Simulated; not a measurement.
# Settings and their price: liquid (K,Li)2CO3 at 1100 K (180 atoms)

Density of this cell: 1.85 g/cm³. The cell holds 180 atoms: 30 C, 90 O, 23 K and 37 Li. Cell: a = 13.844 Å, b = 13.844 Å, c = 13.844 Å, α = 90.0°, β = 90.0°, γ = 90.0°. 23 K+, 37 Li+, 30 CO3 2- placed at random, at 1.85 g/cm³; overlaps pushed apart, then 10 ps at 1500 K with harmonic planar carbonate ions with charges +1 on C and -1 on O; Joung-Cheatham ions (J. Phys. Chem. B 112, 9020 (2008)); charges of ions scaled by 0.8. Snapshot after 20 ps at 1100 K and fixed volume. The starting density is a measured one.

Geometry: as built.

Reference run: Kohn-Sham DFT, PBE, PAW (set soft_2), plane waves, cutoff 420 eV, Γ point, gaussian smearing of 0.05 eV.

```
r.m.s. force component                           : 2.494 eV/Å
pressure                                         : 5.39 GPa
gap (highest filled to lowest empty level) : 1.988 eV
SCF cycles                                       : 11
time                                             : 35 s on 8 threads of Intel Xeon Platinum 8259CL at 2.50GHz (Skylake/Cascade Lake), shared host
```

Q: Estimate how much each variant changes the results, and its time and memory.
- functional revPBE
- cutoff 250 eV
- accuracy high
- support functions medium
- scf.initial_density.chi_scale = 0.1 and total_charge = -1

Differences are against the plane-wave reference (Kohn-Sham DFT, PBE, PAW (set soft_2), plane waves), whose r.m.s. force component is 2.49 eV/Å. Energies are set beside the reference only for runs with its functional, potentials and electron count. The program adds a Pulay correction for the finite basis to its stress, so pressure follows the cutoff otherwise than in a code without one. Times are for 8 threads of Intel Xeon Platinum 8259CL at 2.50GHz (Skylake/Cascade Lake), shared host. The reference's time includes ELF and grids, which some other runs skip.

```tsv
run	Δ force, r.m.s. (meV/Å)	share of r.m.s. force (%)	Δ energy (meV/atom)	Δ pressure (GPa)	Δ gap (eV)	cycles	time	host memory (GiB)
reference	-	-	-	-	-	11	35 s	4.5
functional revPBE	85.5	3.43	-	1.94	0.196	11	33 s	4.5
cutoff 250 eV	291	11.7	1073	-0.0361	-0.0506	12	20 s	2.4
accuracy high	0.004	2.0e-4	0	0	0	13	37 s	4.8
support functions medium	5.95	0.238	-4.92	-0.0238	9.0e-4	15	3.7 min	8.1
scf.initial_density.chi_scale = 0.1 and total_charge = -1	61.7	2.47	-	-	-	27	61 s	4.5
```

The change to functional revPBE moves the forces by 86 meV/Å r.m.s. (3.4 %). Among numerical settings the force difference runs from 0.004 meV/Å (accuracy high) to 291 meV/Å (cutoff 250 eV). At 180 atoms the run with support functions medium takes roughly 6.3 times the time of plane waves (whose run also made extra analyses, so the like-for-like ratio is larger), in 15 SCF cycles against 11. In energy the support functions at preset levels lie below plane waves at 420 eV. Their grid holds more waves than that cutoff, so part of the difference is likely the reference's own basis error. 

[Logs are printed without paths, hosts, clocks, repeated set-up lines and the standing remarks that a program may print on its own settings, such as how far it seeks lower states.]

[Hosts, paths, dates, database ids (printed as entryN), source tags and the programs' standing remarks are cut or masked in the printed files.]
